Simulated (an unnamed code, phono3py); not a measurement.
## SnTe (Fm-3m): solver, mesh and scattering choices in phono3py

Wanted: the sensitivity of κ of SnTe to the choices of the transport step.

Main program and level: the unnamed code and phono3py 4.10.0; DFT LDA, scalar-relativistic, plane waves, PAW; PAW set soft_1, in the first sound run; inputs show where later runs differ.

Most raw output is cut from this account.

The database entry behind the starting cell differs from later determinations by our own check (about 0.3 % short), so it need not match the best structure at ambient conditions.

## Step 1: Set-up

The structure is cubic, space group Fm-3m (No. 225). The conventional cell has a = 6.236 Å, b = 6.236 Å, c = 6.236 Å, α = 90.00°, β = 90.00°, γ = 90.00°. Nearest to Sn lie 6 Te at 3.12 Å. Nearest to Te lie 6 Sn at 3.12 Å. Farther neighbours and most contacts between anions are not listed.

## Step 2: Where the constants come from

input.yaml reads:

```yaml
crystal:
  lattice:
    - [0.0, 3.1178453546, 3.1178453546]
    - [3.1178453546, 0.0, 3.1178453546]
    - [3.1178453546, 3.1178453546, 0.0]
  atoms:
    - { symbol: Sn, position: [0.0, 0.0, 0.0] }
    - { symbol: Te, position: [0.5, 0.5, 0.5] }
kpoints:
  mp_grid: { grid: [12, 12, 12] }
hamiltonian:
  xc: lda
  pseudopotentials: { kind: paw, paw: { folder: soft_1 }, xc_functional: pbe }
scf:
  occupations: { method: gaussian, width: 0.01 }
  lower_state_search: "off"
output:
  eigenvalues: true
phonons:
  method: fd
  qmesh: [6, 6, 6]
  temperatures: { t_max: 1000, t_step: 50 }
  qpath:
    path:
      - [[0.0, 0.0, 0.0], [0.5, 0.0, 0.5], [0.5, 0.25, 0.75], [0.375, 0.375, 0.75], [0.0, 0.0, 0.0], [0.5, 0.5, 0.5], [0.625, 0.25, 0.625], [0.5, 0.25, 0.75], [0.5, 0.5, 0.5], [0.375, 0.375, 0.75]]
      - [[0.625, 0.25, 0.625], [0.5, 0.0, 0.5]]
    npoints: 10
  third_order: { supercell: [3, 3, 3], pair_cutoff: 4.559 }
  lattice_thermal_conductivity:
    qmesh: [17, 17, 17]
    temperatures: [50.0, 100.0, 150.0, 200.0, 300.0, 400.0, 500.0, 600.0, 800.0]
    isotope_mass_variance:
      - { species: Sn, variance: 0.0003341 }
      - { species: Te, variance: 0.0002839 }
  dielectric: false
```

Launch:

```console
$ dft run input.yaml --threads 18 --pin off --max-ram 92160MiB --backend cuda --events-out ev --progress --plain --runs-dir out --max-vram 78GiB
```

Elapsed: 13 min, on 1 × NVIDIA GB200 with 18 threads of Arm Neoverse V2, shared host; peak memory 8.2 GiB; 2.3 h of CPU time.

This step gave:

* highest frequency: 143.2 cm⁻¹
* κ at 300 K (relaxation time): 5.496 W/m/K
* κ at 300 K (full solution): 7.015 W/m/K
* dipole term: none
* third-order blocks: 350

## Step 3: Relaxation-time solution

The base run: each mode relaxes on its own with natural isotopes, and rates are split into normal and umklapp parts.

This step: DFT LDA, scalar-relativistic, plane waves, PAW; PAW set soft_1; phono3py on the unnamed code's force constants (phono3py 4.10.0).

phono3py.yaml reads:

```yaml
phono3py:
  version: "4.10.0"
  frequency_unit_conversion_factor: 15.633302
  symmetry_tolerance: 1.00000e-05

physical_unit:
  atomic_mass: "AMU"
  length: "angstrom"

space_group:
  type: "Fm-3m"
  number: 225
  Hall_symbol: "-F 4 2 3"

primitive_matrix:
- [  1.000000000000000,  0.000000000000000,  0.000000000000000 ]
- [  0.000000000000000,  1.000000000000000,  0.000000000000000 ]
- [  0.000000000000000,  0.000000000000000,  1.000000000000000 ]

supercell_matrix:
- [   3,   0,   0 ]
- [   0,   3,   0 ]
- [   0,   0,   3 ]

# [primitive_cell block left out]
unit_cell:
  lattice:
  - [     0.000000000000000,     3.117845354600000,     3.117845354600000 ] # a
  - [     3.117845354600000,     0.000000000000000,     3.117845354600000 ] # b
  - [     3.117845354600000,     3.117845354600000,     0.000000000000000 ] # c
  points:
  - symbol: Sn # 1
    coordinates: [  0.000000000000000,  0.000000000000000,  0.000000000000000 ]
    mass: 118.710000
    reduced_to: 1
  - symbol: Te # 2
    coordinates: [  0.500000000000000,  0.500000000000000,  0.500000000000000 ]
    mass: 127.600000
    reduced_to: 2

# [supercell block left out]
phonon_supercell_matrix:
- [   6,   0,   0 ]
- [   0,   6,   0 ]
- [   0,   0,   6 ]

# [phonon_primitive_cell block left out]
# [phonon_supercell block left out]
```

Launch:

```console
$ phono3py phono3py.yaml --mesh 17 17 17 --br --isotope --nu --ts 50 100 150 200 300 400 500 600 800
```

It took 22 s on 8 threads of AMD EPYC 7R43, shared host; peak memory 0.13 GiB.

This step gave:

- κ at 300 K: 5.394 W/m/K
- κ xx, yy, zz at 300 K: 5.394, 5.394, 5.394 W/m/K
- normal share of three-phonon scattering at 300 K: 0.579

W/m/K. Kappa, by row:

| T (K) | xx | yy | zz | yz | xz | xy |
| --- | --- | --- | --- | --- | --- | --- |
| 50 | 27.98 | 27.98 | 27.98 | 0 | 0 | 0 |
| 100 | 15.13 | 15.13 | 15.13 | 0 | 0 | 0 |
| 150 | 10.43 | 10.43 | 10.43 | 0 | 0 | 0 |
| 200 | 7.956 | 7.956 | 7.956 | 0 | 0 | 0 |
| 300 | 5.394 | 5.394 | 5.394 | 0 | 0 | 0 |
| 400 | 4.079 | 4.079 | 4.079 | 0 | 0 | 0 |
| 500 | 3.279 | 3.279 | 3.279 | 0 | 0 | 0 |
| 600 | 2.741 | 2.741 | 2.741 | 0 | 0 | 0 |
| 800 | 2.064 | 2.064 | 2.064 | 0 | 0 | 0 |

Table of lattice thermal conductivity, xx by temperature:

| temperature (K) | lattice thermal conductivity, xx (W/m/K) |
| --- | --- |
| 50 | 28.0 |
| 100 | 15.1 |
| 150 | 10.4 |
| 200 | 7.96 |
| 300 | 5.39 |
| 400 | 4.08 |
| 500 | 3.28 |
| 600 | 2.74 |
| 800 | 2.06 |

Mean scattering rate at 300 K against frequency:

| frequency (THz) | normal (1/ps) | umklapp (1/ps) |
| --- | --- | --- |
| 0.09 | - | - |
| 0.27 | 0.0136 | 0.00165 |
| 0.45 | 0.0528 | 0.00842 |
| 0.63 | 0.0604 | 0.0137 |
| 0.81 | 0.103 | 0.0185 |
| 0.99 | 0.0644 | 0.0378 |
| 1.18 | 0.0711 | 0.0762 |
| 1.36 | 0.108 | 0.0846 |
| 1.54 | 0.083 | 0.0941 |
| 1.72 | 0.105 | 0.0911 |
| 1.90 | 0.119 | 0.0833 |
| 2.08 | 0.105 | 0.0702 |
| 2.26 | 0.111 | 0.0521 |
| 2.44 | 0.123 | 0.0523 |
| 2.62 | 0.107 | 0.0756 |
| 2.80 | 0.134 | 0.101 |
| 2.98 | 0.149 | 0.103 |
| 3.16 | 0.136 | 0.107 |
| 3.35 | 0.22 | 0.197 |
| 3.53 | 0.334 | 0.246 |
| 3.71 | 0.452 | 0.271 |
| 3.89 | 0.71 | 0.255 |
| 4.07 | 1.09 | 0.283 |
| 4.25 | 1.31 | 0.394 |

The base value at 300 K is 5.39 W/(m K).

The lattice thermal conductivity, xx is 5.39 W/m/K at 300 K, going as T^-1.0 above 200 K.

## Step 4: Two programs, one set of constants

This step: DFT LDA, scalar-relativistic, plane waves, PAW; PAW set soft_1 (unnamed code).

The unnamed code's figure includes its coherence part. Comparison, by row:

| T (K) | unnamed-code RTA (W/m/K) | phono3py RTA (W/m/K) | difference (%) |
| --- | --- | --- | --- |
| 50 | 28.17 | 27.98 | -0.67 |
| 100 | 15.24 | 15.13 | -0.72 |
| 150 | 10.53 | 10.43 | -0.95 |
| 200 | 8.056 | 7.956 | -1.24 |
| 300 | 5.496 | 5.394 | -1.86 |
| 400 | 4.188 | 4.079 | -2.6 |
| 500 | 3.396 | 3.279 | -3.45 |
| 600 | 2.866 | 2.741 | -4.36 |
| 800 | 2.203 | 2.064 | -6.31 |

## Step 5: Without isotopes, third order supercell 3×3×3, supercell 6×6×6

Leaving out the isotope term shows how much the natural mass disorder scatters.

This step: DFT LDA, scalar-relativistic, plane waves, PAW; PAW set soft_1; phono3py on the unnamed code's force constants (phono3py 4.10.0).

phono3py.yaml is that of step 3.

Launch:

```console
$ phono3py phono3py.yaml --mesh 17 17 17 --br --ts 50 100 150 200 300 400 500 600 800
```

Wall time 19 s (8 threads); peak memory 0.13 GiB; 1.8 min of CPU time.

Numbers from this step:

```yaml
kappa_at_300_k: 5.556 W/m/K
kappa_xx_yy_zz_at_300_k: 5.556, 5.556, 5.556 W/m/K
```

W/m/K. Kappa, by row:

| T (K) | xx | yy | zz | yz | xz | xy |
| --- | --- | --- | --- | --- | --- | --- |
| 50 | 32.25 | 32.25 | 32.25 | 0 | 0 | 0 |
| 100 | 16.39 | 16.39 | 16.39 | 0 | 0 | 0 |
| 150 | 11.03 | 11.03 | 11.03 | 0 | 0 | 0 |
| 200 | 8.309 | 8.309 | 8.309 | 0 | 0 | 0 |
| 300 | 5.556 | 5.556 | 5.556 | 0 | 0 | 0 |
| 400 | 4.172 | 4.172 | 4.172 | 0 | 0 | 0 |
| 500 | 3.339 | 3.339 | 3.339 | 0 | 0 | 0 |
| 600 | 2.784 | 2.784 | 2.784 | 0 | 0 | 0 |
| 800 | 2.088 | 2.088 | 2.088 | 0 | 0 | 0 |

κ at 300 K goes from 5.39 in the base run to 5.56 W/(m K).

## Step 6: Another q-mesh, third order supercell 3×3×3, supercell 6×6×6

The q-mesh of the transport sums changes, with the same scattering terms.

phono3py.yaml is that of step 5.

Launch:

```console
$ phono3py phono3py.yaml --mesh 3 3 3 --br --isotope --ts 100 300 600
```

Run time: 5.5 s. Hardware: 8 threads; peak memory 0.13 GiB.

Numbers from this step:

* κ at 300 K: 4.815 W/m/K
* κ xx, yy, zz at 300 K: 4.815, 4.815, 4.815 W/m/K

W/m/K. Kappa, by row:

| T (K) | xx | yy | zz | yz | xz | xy |
| --- | --- | --- | --- | --- | --- | --- |
| 100 | 10.26 | 10.26 | 10.26 | 0 | 0 | 0 |
| 300 | 4.815 | 4.815 | 4.815 | 0 | 0 | 0 |
| 600 | 2.662 | 2.662 | 2.662 | 0 | 0 | 0 |

κ at 300 K goes from 5.39 in the base run to 4.82 W/(m K).

## Step 7: Another q-mesh, third order supercell 3×3×3, supercell 6×6×6 (run 2)

phono3py.yaml is that of step 6.

Launch:

```console
$ phono3py phono3py.yaml --mesh 7 7 7 --br --isotope --ts 100 300 600
```

It took 5.6 s on 8 threads; peak memory 0.13 GiB.

W/m/K. Kappa, by row:

| T (K) | xx | yy | zz | yz | xz | xy |
| --- | --- | --- | --- | --- | --- | --- |
| 100 | 12.84 | 12.84 | 12.84 | 0 | 0 | 0 |
| 300 | 4.692 | 4.692 | 4.692 | 0 | 0 | 0 |
| 600 | 2.393 | 2.393 | 2.393 | 0 | 0 | 0 |

κ at 300 K goes from 5.39 in the base run to 4.69 W/(m K).

## Step 8: Another q-mesh, third order supercell 3×3×3, supercell 6×6×6 (run 3)

phono3py.yaml is that of step 7.

Launch:

```console
$ phono3py phono3py.yaml --mesh 9 9 9 --br --isotope --ts 100 300 600
```

It took 5.9 s on 8 threads; peak memory 0.13 GiB; 9.7 s of CPU time.

W/m/K. Kappa, by row:

| T (K) | xx | yy | zz | yz | xz | xy |
| --- | --- | --- | --- | --- | --- | --- |
| 100 | 14.11 | 14.11 | 14.11 | 0 | 0 | 0 |
| 300 | 5.117 | 5.117 | 5.117 | 0 | 0 | 0 |
| 600 | 2.608 | 2.608 | 2.608 | 0 | 0 | 0 |

κ at 300 K goes from 5.39 in the base run to 5.12 W/(m K).

## Step 9: Another q-mesh, third order supercell 3×3×3, supercell 6×6×6 (run 4)

phono3py.yaml is that of step 8.

Launch:

```console
$ phono3py phono3py.yaml --mesh 13 13 13 --br --isotope --ts 100 300 600
```

Wall time 9.3 s (8 threads); peak memory 0.13 GiB; 32 s of CPU time.

W/m/K. Kappa, by row:

| T (K) | xx | yy | zz | yz | xz | xy |
| --- | --- | --- | --- | --- | --- | --- |
| 100 | 14.94 | 14.94 | 14.94 | 0 | 0 | 0 |
| 300 | 5.355 | 5.355 | 5.355 | 0 | 0 | 0 |
| 600 | 2.724 | 2.724 | 2.724 | 0 | 0 | 0 |

κ at 300 K goes from 5.39 in the base run to 5.36 W/(m K).

## Step 10: Another q-mesh, third order supercell 3×3×3, supercell 6×6×6 (run 5)

phono3py.yaml is that of step 9.

Launch:

```console
$ phono3py phono3py.yaml --mesh 15 15 15 --br --isotope --ts 100 300 600
```

The job ended after 14 s (8 threads; peak memory 0.13 GiB).

κ at 300 K goes from 5.39 in the base run to 5.38 W/(m K).

## Step 11: Another q-mesh, third order supercell 3×3×3, supercell 6×6×6 (run 6)

phono3py.yaml is that of step 10.

Launch:

```console
$ phono3py phono3py.yaml --mesh 19 19 19 --br --isotope --ts 100 300 600
```

The job ended after 37 s (8 threads; peak memory 0.13 GiB; 3.9 min of CPU time).

W/m/K. Kappa, by row:

| T (K) | xx | yy | zz | yz | xz | xy |
| --- | --- | --- | --- | --- | --- | --- |
| 100 | 15.17 | 15.17 | 15.17 | 0 | 0 | 0 |
| 300 | 5.403 | 5.403 | 5.403 | 0 | 0 | 0 |
| 600 | 2.745 | 2.745 | 2.745 | 0 | 0 | 0 |

κ at 300 K goes from 5.39 in the base run to 5.40 W/(m K).

## Step 12: Another q-mesh, third order supercell 3×3×3, supercell 6×6×6 (run 7)

phono3py.yaml is that of step 11.

Launch:

```console
$ phono3py phono3py.yaml --mesh 25 25 25 --br --isotope --ts 100 300 600
```

It took 2.6 min on 8 threads; peak memory 0.14 GiB; 19 min of CPU time.

W/m/K. Kappa, by row:

| T (K) | xx | yy | zz | yz | xz | xy |
| --- | --- | --- | --- | --- | --- | --- |
| 100 | 15.33 | 15.33 | 15.33 | 0 | 0 | 0 |
| 300 | 5.446 | 5.446 | 5.446 | 0 | 0 | 0 |
| 600 | 2.766 | 2.766 | 2.766 | 0 | 0 | 0 |

κ at 300 K goes from 5.39 in the base run to 5.45 W/(m K).

## Step 13: Mesh convergence

This step: DFT LDA, scalar-relativistic, plane waves, PAW; PAW set soft_1 (phono3py 4.10.0).

Series, by row:

| mesh points along each axis | kappa at 100 K (W/m/K) | kappa at 300 K (W/m/K) | kappa at 600 K (W/m/K) | seconds |
| --- | --- | --- | --- | --- |
| 3 | 10.26 | 4.815 | 2.662 | 5.46 |
| 7 | 12.84 | 4.692 | 2.393 | 5.64 |
| 9 | 14.11 | 5.117 | 2.608 | 5.92 |
| 13 | 14.94 | 5.355 | 2.724 | 9.32 |
| 15 | 15.05 | 5.377 | 2.734 | 14.02 |
| 19 | 15.17 | 5.403 | 2.745 | 36.75 |
| 25 | 15.33 | 5.446 | 2.766 | 155 |

## Step 14: Boundary scattering, third order supercell 3×3×3, supercell 6×6×6

A boundary term v/L is added to each rate, a simple model of grains or a thin sample.

This step: DFT LDA, scalar-relativistic, plane waves, PAW; PAW set soft_1; phono3py on the unnamed code's force constants (phono3py 4.10.0).

phono3py.yaml is that of step 12.

Launch:

```console
$ phono3py phono3py.yaml --mesh 17 17 17 --br --isotope --boundary-mfp 0.3 --ts 50 100 150 200 300 400 500 600 800
```

It took 22 s on 8 threads; peak memory 0.13 GiB.

Numbers from this step:

| Property | Result |
| --- | --- |
| κ at 300 K | 5.173 W/m/K |
| κ xx, yy, zz at 300 K | 5.173, 5.173, 5.173 W/m/K |

W/m/K. Kappa, by row:

| T (K) | xx | yy | zz | yz | xz | xy |
| --- | --- | --- | --- | --- | --- | --- |
| 50 | 20.84 | 20.84 | 20.84 | 0 | 0 | 0 |
| 100 | 13.35 | 13.35 | 13.35 | 0 | 0 | 0 |
| 150 | 9.604 | 9.604 | 9.604 | 0 | 0 | 0 |
| 200 | 7.477 | 7.477 | 7.477 | 0 | 0 | 0 |
| 300 | 5.173 | 5.173 | 5.173 | 0 | 0 | 0 |
| 400 | 3.952 | 3.952 | 3.952 | 0 | 0 | 0 |
| 500 | 3.197 | 3.197 | 3.197 | 0 | 0 | 0 |
| 600 | 2.684 | 2.684 | 2.684 | 0 | 0 | 0 |
| 800 | 2.031 | 2.031 | 2.031 | 0 | 0 | 0 |

κ at 300 K goes from 5.39 in the base run to 5.17 W/(m K).

## Step 15: Boundary scattering, third order supercell 3×3×3, supercell 6×6×6 (run 2)

phono3py.yaml is that of step 14.

Launch:

```console
$ phono3py phono3py.yaml --mesh 17 17 17 --br --isotope --boundary-mfp 100 --ts 50 100 150 200 300 400 500 600 800
```

The job ended after 22 s (8 threads; peak memory 0.13 GiB; 2.1 min of CPU time).

Numbers from this step:

```
κ at 300 K            : 5.393 W/m/K
κ xx, yy, zz at 300 K : 5.393, 5.393, 5.393 W/m/K
```

W/m/K. Kappa, by row:

| T (K) | xx | yy | zz | yz | xz | xy |
| --- | --- | --- | --- | --- | --- | --- |
| 50 | 27.94 | 27.94 | 27.94 | 0 | 0 | 0 |
| 100 | 15.12 | 15.12 | 15.12 | 0 | 0 | 0 |
| 150 | 10.43 | 10.43 | 10.43 | 0 | 0 | 0 |
| 200 | 7.954 | 7.954 | 7.954 | 0 | 0 | 0 |
| 300 | 5.393 | 5.393 | 5.393 | 0 | 0 | 0 |
| 400 | 4.078 | 4.078 | 4.078 | 0 | 0 | 0 |
| 500 | 3.279 | 3.279 | 3.279 | 0 | 0 | 0 |
| 600 | 2.741 | 2.741 | 2.741 | 0 | 0 | 0 |
| 800 | 2.064 | 2.064 | 2.064 | 0 | 0 | 0 |

κ at 300 K goes from 5.39 in the base run to 5.39 W/(m K).

## Step 16: Direct solution of the linearised equation, third order supercell 3×3×3, supercell 6×6×6

Solving the linearised equation directly keeps the heat that normal processes pass on between modes; it is dearer, so the mesh may be smaller.

phono3py.yaml is that of step 15.

Launch:

```console
$ phono3py phono3py.yaml --mesh 17 17 17 --lbte --isotope --ts 100 300 600
```

It took 93 s on 8 threads; peak memory 0.34 GiB.

Numbers from this step:

| Property | Result |
| --- | --- |
| κ at 300 K | 6.888 W/m/K |
| κ xx, yy, zz at 300 K | 6.888, 6.888, 6.888 W/m/K |

W/m/K. Kappa, by row:

| T (K) | xx | yy | zz | yz | xz | xy | RTA mean |
| --- | --- | --- | --- | --- | --- | --- | --- |
| 100 | 18.75 | 18.75 | 18.75 | 0 | 0 | 0 | 15.13 |
| 300 | 6.888 | 6.888 | 6.888 | 0 | 0 | 0 | 5.394 |
| 600 | 3.532 | 3.532 | 3.532 | 0 | 0 | 0 | 2.741 |

κ at 300 K goes from 5.39 in the base run to 6.89 W/(m K).

## Step 17: Adding coherences, third order supercell 3×3×3, supercell 6×6×6

Close branches can carry heat by tunnelling between them, which the particle picture leaves out.

phono3py.yaml is that of step 16.

Launch:

```console
$ phono3py phono3py.yaml --mesh 17 17 17 --br --isotope --tt smm19 --ts 50 100 150 200 300 400 500 600 800
```

It took 21 s on 8 threads; peak memory 0.13 GiB; 2 min of CPU time.

Numbers from this step:

```
κ at 300 K            : 5.484 W/m/K
κ xx, yy, zz at 300 K : 5.484, 5.484, 5.484 W/m/K
```

W/m/K. Kappa, by row:

| T (K) | xx | yy | zz | yz | xz | xy | intra mean | inter mean |
| --- | --- | --- | --- | --- | --- | --- | --- | --- |
| 50 | 28.09 | 28.09 | 28.09 | 0 | 0 | 0 | 27.98 | 0.1132 |
| 100 | 15.21 | 15.21 | 15.21 | 0 | 0 | 0 | 15.13 | 0.08104 |
| 150 | 10.51 | 10.51 | 10.51 | 0 | 0 | 0 | 10.43 | 0.07883 |
| 200 | 8.037 | 8.037 | 8.037 | 0 | 0 | 0 | 7.956 | 0.08141 |
| 300 | 5.484 | 5.484 | 5.484 | 0 | 0 | 0 | 5.394 | 0.09027 |
| 400 | 4.179 | 4.179 | 4.179 | 0 | 0 | 0 | 4.079 | 0.1003 |
| 500 | 3.389 | 3.389 | 3.389 | 0 | 0 | 0 | 3.279 | 0.1101 |
| 600 | 2.861 | 2.861 | 2.861 | 0 | 0 | 0 | 2.741 | 0.1194 |
| 800 | 2.2 | 2.2 | 2.2 | 0 | 0 | 0 | 2.064 | 0.1356 |

κ at 300 K goes from 5.39 in the base run to 5.48 W/(m K).

## Step 18: Gaussian smearing, third order supercell 3×3×3, supercell 6×6×6

A Gaussian replaces the tetrahedron method for energy conservation; its width must match the mesh.

phono3py.yaml is that of step 17.

Launch:

```console
$ phono3py phono3py.yaml --mesh 17 17 17 --br --isotope --sigma 0.1 --ts 100 300 600
```

Wall time 20 s (8 threads); peak memory 0.13 GiB; 1.9 min of CPU time.

Numbers from this step:

```yaml
kappa_at_300_k: 5.255 W/m/K
kappa_xx_yy_zz_at_300_k: 5.255, 5.255, 5.255 W/m/K
```

W/m/K. Kappa, by row:

| T (K) | xx | yy | zz | yz | xz | xy |
| --- | --- | --- | --- | --- | --- | --- |
| 100 | 14.8 | 14.8 | 14.8 | 0 | 0 | 0 |
| 300 | 5.255 | 5.255 | 5.255 | 0 | 0 | 0 |
| 600 | 2.668 | 2.668 | 2.668 | 0 | 0 | 0 |

With a width of 0.1 THz κ at 300 K is 5.25 W/(m K), -2.6 % from the tetrahedron value.

For the κ at 300 K, step 3 gave 5.39 W/m/K; this run, with delta function Gaussian and sigma 0.1 THz, gives 5.25 W/m/K (-3 %).

## Step 19: Gaussian smearing, third order supercell 3×3×3, supercell 6×6×6 (run 2)

phono3py.yaml is that of step 18.

Launch:

```console
$ phono3py phono3py.yaml --mesh 17 17 17 --br --isotope --sigma 0.2 --ts 100 300 600
```

The job ended after 20 s (8 threads; peak memory 0.13 GiB).

Numbers from this step:

```
κ at 300 K            : 5.121 W/m/K
κ xx, yy, zz at 300 K : 5.121, 5.121, 5.121 W/m/K
```

W/m/K. Kappa, by row:

| T (K) | xx | yy | zz | yz | xz | xy |
| --- | --- | --- | --- | --- | --- | --- |
| 100 | 14.49 | 14.49 | 14.49 | 0 | 0 | 0 |
| 300 | 5.121 | 5.121 | 5.121 | 0 | 0 | 0 |
| 600 | 2.596 | 2.596 | 2.596 | 0 | 0 | 0 |

With a width of 0.2 THz κ at 300 K is 5.12 W/(m K), -5.1 % from the tetrahedron value.

Between step 18 and this run (sigma 0.2 THz) the value for the κ at 300 K moves from 5.25 W/m/K to 5.12 W/m/K (-3 %).

(Continued in part 2 of 2.)

[Logs are printed without paths, hosts, clocks, repeated set-up lines and the standing remarks that a program may print on its own settings, such as how far it seeks lower states.]

[Hosts, paths, dates, database ids (printed as entryN), source tags and the programs' standing remarks are cut or masked in the printed files.]

[A step with changed settings may run another functional than the one named; its input shows which.]

[Pressures of single members of a volume series are the stress at the run's cutoff; with an incomplete basis they can lie off −dE/dV of the same runs, and they are not shown converged.]
